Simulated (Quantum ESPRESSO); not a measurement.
**Angle-resolved view of the (110) face of bcc W (10-atom slab)**

Wanted: the bands by layer, the work function or ionisation potential, and valence spectra of the (110) face of bcc W (10-atom slab). Spin–orbit coupling is left out of the bands unless a step names it.

What experiments report for this system:
- Work function, clean W(110), literature thermionic value: 5.25 eV (thermionic emission (literature); single crystal used for calibration; Literature thermionic value used here to calibrate the spectrometer). Quoted in “Viable thermionic emission from graphene-covered metals”, 2012, arxiv:1204.5260.
- Relaxation, clean W(110), change of first interlayer spacing d12: -3.1 % (earlier experiment quoted in table; clean W(110) surface; quoted from earlier experiment; caption says percentage is of the bulk lattice constant, not explicitly of the interlayer spacing). Quoted in “Strain relaxation in small adsorbate islands: O on W(110)”, 2008, arxiv:0804.3953.
- Band energy, binding energy below Fermi level of the surface-state Dirac point at kx = 0.40 A^-1, ky = 0, in the projected bulk gap: 0.84 eV (spin-resolved time-of-flight momentum microscopy (ARPES); clean W(110) single-crystal surface; Crossing energy read from momentum-microscopy sections; another surface band crosses the cone slightly below the Dirac point.). “Spin texture of time-reversal symmetry invariant surface states on W(110)”, 2016, pmc:4942615.

Program: Quantum ESPRESSO 7.5. Level of theory: DFT, PBEsol, plane waves, ultrasoft GBRV pseudopotentials, scalar-relativistic. Results are calculated unless marked as measured.

Report form: the programs' logs are mostly left out.

## 1. Set-up

The cell holds 10 atoms: 10 W. Cell: a = 3.165 Å, b = 2.741 Å, c = 34.142 Å, α = 90.0°, β = 90.0°, γ = 54.7°. It derives from W. How the cell was made: stoichiometric; both faces alike; layers: 10. Regions: L1, 1 atom (1 W); L2, 1 atom (1 W); L3, 1 atom (1 W); mid, 2 atoms (2 W); rest, 5 atoms (5 W). Vacuum lies along c.

## 2. Relaxation

Levels and vacuum steps follow bond lengths, so the atoms are relaxed first. 4 atoms are held to stand for the bulk.

The input, relax.in:

```
&control
  calculation = 'relax'
  prefix = 'pes'
  outdir = './tmp'
  pseudo_dir = './pp'
  tprnfor = .true.
  nstep = 45
  forc_conv_thr = 0.00117
/
&system
  ibrav = 0
  nat = 10
  ntyp = 1
  ecutwfc = 40.0
  ecutrho = 200.0
  occupations = 'smearing'
  nbnd = 80
  smearing = 'fd'
  degauss = 0.00367
/
&electrons
  conv_thr = 6e-08
  mixing_beta = 0.3
  electron_maxstep = 120
  mixing_mode = 'local-TF'
/
&ions
/
ATOMIC_SPECIES
W 183.8400 w_pbesol_v1.2.uspp.F.UPF
CELL_PARAMETERS angstrom
 3.165000000 0.000000000 0.000000000
 1.582500000 2.237992962 0.000000000
 0.000000000 0.000000000 34.141936662
ATOMIC_POSITIONS crystal
W 0.000000000 0.000000000 0.794973552
W 0.500000000 0.000000000 0.729423874
W 0.000000000 0.000000000 0.663874196
W 0.500000000 0.000000000 0.598324517 0 0 0
W 0.000000000 0.000000000 0.532774839 0 0 0
W 0.500000000 0.000000000 0.467225161 0 0 0
W 0.000000000 0.000000000 0.401675483 0 0 0
W 0.500000000 0.000000000 0.336125804
W 0.000000000 0.000000000 0.270576126
W 0.500000000 0.000000000 0.205026448
K_POINTS automatic
14 14 1 0 0 0
```

On the command line:

```
OMP_NUM_THREADS=1 mpirun -n 4 pw.x -nk 4 -in relax.in > relax.out
```

The job ended after 26 min (4 MPI ranks of Arm Neoverse V2, shared host).

The run was cut off at the time limit before the relaxation met all its tests.

## 3. Self-consistent run

The self-consistent run comes first.

The input, scf.in:

```
&control
  calculation = 'scf'
  prefix = 'pes'
  outdir = './tmp'
  pseudo_dir = './pp'
  tprnfor = .true.
/
&system
  ibrav = 0
  nat = 10
  ntyp = 1
  ecutwfc = 40.0
  ecutrho = 200.0
  occupations = 'smearing'
  nbnd = 80
  smearing = 'fd'
  degauss = 0.00367
/
&electrons
  conv_thr = 6e-08
  mixing_beta = 0.3
  electron_maxstep = 120
  mixing_mode = 'local-TF'
/
ATOMIC_SPECIES
W 183.8400 w_pbesol_v1.2.uspp.F.UPF
CELL_PARAMETERS angstrom
 3.164999890 0.000000000 0.000000000
 1.582499940 2.237993580 0.000000000
 0.000000000 0.000000000 34.141936210
ATOMIC_POSITIONS crystal
W 0.000000000 0.000000000 0.793393370
W 0.500000000 0.000000000 0.730387630
W 0.000000000 0.000000000 0.664092760
W 0.500000000 0.000000000 0.598324520
W 0.000000000 0.000000000 0.532774840
W 0.500000000 0.000000000 0.467225160
W 0.000000000 0.000000000 0.401675480
W 0.500000000 0.000000000 0.335907240
W 0.000000000 0.000000000 0.269612370
W 0.500000000 0.000000000 0.206606630
K_POINTS automatic
16 16 1 0 0 0
```

On the command line:

```
OMP_NUM_THREADS=1 mpirun -n 4 pw.x -nk 4 -in scf.in > scf.out
```

It took 7.4 min on 4 MPI ranks.

This step gave:

```
free energy  : -21635.4720 eV
Fermi energy : 13.11 eV
```

## 4. Planar potential and vacuum level

pp.x writes the bare plus Hartree potential and average.x takes its planar mean, whose flat part in the vacuum is the vacuum level.

The input, pp.in:

```
&inputpp
  prefix = 'pes'
  outdir = './tmp'
  filplot = 'v.dat'
  plot_num = 11
/
```

The input, average.in:

```
1
v.dat
1.0
400
3
3.779
```

On the command line:

```
OMP_NUM_THREADS=1 pp.x -in pp.in > pp.out
OMP_NUM_THREADS=1 average.x < average.in > average.out
```

Run time: 1.9 s. Hardware: 1 MPI rank.

This step gave:

* work function, upper face: 4.905 eV
* work function, lower face: 4.905 eV

The planar mean, electrostatic potential oscillates, so the rows of the table below give means over windows of 2.22 Å about each position, cut where the curve ends. Its maxima inside the range that stand out by 2 % of the span (Å: eV): 8.1: -3.46, 10.3: -2.47, 12.6: -2.62, 14.9: -2.67, 17.1: -2.64, 19.3: -2.67, 21.5: -2.62, 23.8: -2.47, 26.0: -3.46. Its minima: 7.1: -15.1, 9.2: -15.6, 11.4: -15.5, 13.7: -15.5, 16.0: -15.5, 18.2: -15.5, 20.4: -15.5, 22.7: -15.5, 24.9: -15.6, 27.1: -15.1.

From the Fermi level. Planar mean, electrostatic potential against z; means over each step:

```csv
z (Å),"planar mean, electrostatic potential (eV)"
1.11,4.91
3.33,4.88
5.55,0.548
7.77,-9.84
9.99,-9.34
12.21,-9.39
14.43,-9.46
16.65,-9.44
18.87,-9.46
21.09,-9.41
23.31,-9.34
25.53,-9.96
27.75,-6.45
29.97,4.73
32.19,4.90
```

## 5. Projected DOS and spectra

projwfc.x splits the states by atom and shell, which the spectra need, since each shell has its own cross section.

The input, projwfc.in:

```
&projwfc
  prefix = 'pes'
  outdir = './tmp'
  filpdos = 'pes'
  ngauss = 0
  degauss = 0.01102
  DeltaE = 0.05
  Emin = -16.89
  Emax = 25.11
/
```

On the command line:

```
OMP_NUM_THREADS=1 mpirun -n 4 projwfc.x -in projwfc.in > projwfc.out
```

Elapsed: 8.6 s, on 4 MPI ranks.

Numbers from this step:

| Item | Value |
| --- | --- |
| zero of energy | Fermi level |
| share of occupied states in no projected shell | 0.0017 of the occupied states in the window |
| DOS at the Fermi level | 6.025 states/eV/cell |

The DOS has structure finer than the step of the table below, so its rows give means over 0.5 eV, whole bins alone (the curve runs from -11.4 to -0.0760 eV). Peaks (eV: height): total -4.68: 11.3, -3.18: 17.5, -1.98: 15.8; W 5d -4.68: 8.75, -3.18: 16.0, -1.98: 12.8; W 6p -5.88: 1.44, -4.68: 1.46, -1.98: 2.62, -0.98: 1.70; W 6s -5.88: 1.45, -1.58: 0.261.

DOS against E, zero at the Fermi level; means over each step; values in states/eV/cell:

```csv
E (eV),total,W 5d,W 6p,W 6s
-10.5,0,0,0,0
-10.0,0.00117,0,7.3e-5,0.00110
-9.5,0.129,1.4e-4,0.0187,0.110
-9.0,0.394,0.00201,0.108,0.284
-8.5,0.617,0.00914,0.229,0.379
-8.0,0.803,0.0257,0.344,0.432
-7.5,1.10,0.0667,0.507,0.522
-7.0,1.43,0.160,0.671,0.602
-6.5,2.36,0.638,0.919,0.798
-6.0,5.58,2.96,1.30,1.32
-5.5,7.03,4.60,1.23,1.20
-5.0,8.95,6.61,1.27,1.06
-4.5,9.70,7.64,1.20,0.842
-4.0,5.06,4.25,0.541,0.269
-3.5,11.1,10.2,0.784,0.0952
-3.0,14.9,13.5,1.18,0.132
-2.5,11.6,9.98,1.42,0.181
-2.0,14.2,11.6,2.34,0.242
-1.5,11.1,8.79,1.99,0.239
-1.0,6.33,4.61,1.50,0.199
-0.5,5.01,3.78,1.08,0.127
```

This run's widths, added to any smearing of the DOS itself: Gaussian 0.1 eV, Lorentzian 0.1 eV plus 0.03 an eV of depth. The intensity by binding energy, zero at the Fermi level; values in % of the maximum within 13 eV:

```csv
binding energy (eV),21.2 eV,100 eV,1486.7 eV,2984.3 eV,8047.8 eV
-1.0,1.13,1.25,1.01,0.972,0.964
-0.5,2.14,2.43,1.85,1.76,1.73
0.0,26.1,31.4,20.9,19.3,18.5
0.5,41.5,49.3,33.9,31.7,30.5
1.0,56.9,69.0,45.0,41.5,39.7
1.5,86.3,98.8,74.0,70.6,68.9
2.0,87.8,90.3,85.7,85.3,86.1
2.5,79.3,80.2,76.4,75.4,75.1
3.0,98.0,96.5,95.6,94.5,93.7
3.5,63.2,55.5,68.8,70.2,71.3
4.0,38.7,38.4,37.9,37.4,37.7
4.5,56.4,55.8,55.7,55.3,56.7
5.0,41.4,37.4,45.3,46.5,49.5
5.5,28.4,24.9,32.7,34.0,37.6
6.0,17.1,14.9,21.1,22.6,26.5
6.5,5.69,5.41,7.56,8.35,10.9
7.0,2.55,2.77,3.57,4.05,5.95
7.5,1.48,1.77,2.23,2.60,4.15
8.0,0.944,1.22,1.51,1.80,3.06
8.5,0.647,0.856,1.09,1.32,2.33
9.0,0.465,0.592,0.769,0.932,1.66
9.5,0.351,0.393,0.491,0.569,0.911
10.0,0.282,0.289,0.329,0.351,0.452
10.5,0.237,0.237,0.263,0.275,0.328
11.0,0.203,0.202,0.220,0.228,0.264
```

Maxima picked by a test of local sharpness, so broad peaks and shoulders can be missing; peaks within 0.45 eV of a curve's cut are left out. Valence peaks, by row:

```csv
photon energy (eV),binding energy (eV),height (% of the maximum within 13 eV),main shell,its share (%)
21.2,4.551,57.17,W 5d,99.3
21.2,3.101,100,W 5d,99.71
21.2,1.851,90.34,W 5d,99.44
21.2,0.151,42.73,W 5d,98.75
100,4.501,56.28,W 5d,96.65
100,3.051,97.2,W 5d,99.25
100,1.551,100,W 5d,98.44
100,0.151,51.81,W 5d,96.95
1487,4.601,57.32,W 5d,96.98
1487,3.151,100,W 5d,99.26
1487,1.951,86.69,W 5d,98.54
1487,0.201,33.84,W 5d,97.32
2984,4.601,57.29,W 5d,95.87
2984,3.151,100,W 5d,98.97
2984,1.951,86.13,W 5d,97.89
2984,0.201,31.27,W 5d,96.36
8048,4.651,59.38,W 5d,90.8
8048,3.151,100,W 5d,97.79
8048,1.951,86.71,W 5d,95.45
8048,0.201,29.94,W 5d,92.61
```

Shapes are the site's partial DOS without matrix elements, which overweights lines from ligand s bands. Intensity, W L-beta5 against emission energy less the core level's binding energy, zero at the Fermi level; read off at these points:

```csv
emission energy less the core level's binding energy (eV),"intensity, W L-beta5 (% of the unpolarised maximum)"
-11.250,12.2
-11.000,13.0
-10.750,13.8
-10.500,14.7
-10.250,15.7
-10.000,16.9
-9.750,18.1
-9.500,19.5
-9.250,21.0
-9.000,22.6
-8.750,24.5
-8.500,26.5
-8.250,28.8
-8.000,31.3
-7.750,34.1
-7.500,37.1
-7.250,40.4
-7.000,44.0
-6.750,47.8
-6.500,51.9
-6.250,56.1
-6.000,60.5
-5.750,65.0
-5.500,69.4
-5.250,73.8
-5.000,78.1
-4.750,82.2
-4.500,86.1
-4.250,89.6
-4.000,92.8
-3.750,95.4
-3.500,97.6
-3.250,99.1
-3.000,99.9
-2.876,100.0
-2.750,99.9
-2.500,99.2
-2.250,97.6
-2.000,95.3
-1.750,92.3
-1.500,88.7
-1.250,84.6
-1.000,80.1
-0.750,75.3
-0.500,70.4
-0.250,65.4
0.000,60.5
0.250,55.8
0.500,51.2
0.750,46.9
1.000,43.0
1.250,39.3
```

Sums over each group's atoms; left-over states aren't shared out by site. Site centres, by row:

```csv
group,element,shell,occupied states,centre of occupied part (eV),centre up to the window's top (eV)
layer 1,W,6s,0.5212,-4.491,-4.501
layer 1,W,6p,0.8938,-2.764,-2.787
layer 1,W,5d,4.569,-2.456,-2.469
layer 2,W,6s,0.4383,-5.957,-5.959
layer 2,W,6p,0.9666,-3.843,-3.85
layer 2,W,5d,4.582,-3.254,-3.261
layer 3,W,6s,0.4393,-5.836,-5.84
layer 3,W,6p,0.9762,-3.733,-3.737
layer 3,W,5d,4.58,-3.134,-3.142
middle,W,6s,0.8758,-5.852,-5.854
middle,W,6p,1.979,-3.665,-3.67
middle,W,5d,9.134,-3.163,-3.17
other layers,W,6s,2.276,-5.557,-5.562
other layers,W,6p,4.817,-3.551,-3.56
other layers,W,5d,22.86,-3.036,-3.045
```

Recipe: projected DOS times atomic cross section and asymmetry factor (unpolarised light, 45° from the beam), occupied states only, Fermi edge at 300 K, a Lorentzian width of 0.1 eV growing by 0.03 eV per eV of binding energy, and a resolution of 0.1 eV. Each atom is damped by exp[−depth/(λ cos θ)], θ = 75° from the normal, λ from the universal curve. Curves are cut 10 eV under the photon energy, above any shell that the free atom's threshold puts out of reach, or at the lower edge of the window: 11.2 eV at 21.2 eV, 11.4 eV at 100 eV, 11.4 eV at 1486.7 eV, 11.4 eV at 2984.3 eV and 11.4 eV at 8047.8 eV. Matrix elements of the solid and inelastic losses aren't modelled, nor non-dipole terms, which matter above 3 keV.

Share of each shell in the spectrum's area (%), by photon energy:

```csv
shell,21.2 eV,100 eV,1486.7 eV,2984.3 eV,8047.8 eV
W 6s,0.1,1.4,1.5,2.2,5.1
W 6p,0.7,1.2,1.2,1.7,3.4
W 5d,99.2,97.4,97.2,96.1,91.4
```

At the Fermi level the DOS is 6.02 states/eV a cell, and on the broadened curves W 5d holds 75 % of the total there.

[end of part 1 of 2]

[Logs are printed without paths, hosts, clocks, repeated set-up lines and the standing remarks that a program may print on its own settings, such as how far it seeks lower states.]

[Hosts, paths, dates, database ids (printed as entryN), source tags and the programs' standing remarks are cut or masked in the printed files.]

[Maps of the electrostatic potential energy from the unnamed code leave out the sawtooth potential of an applied field or a dipole correction, so their vacuum need not be flat; work functions include it.]
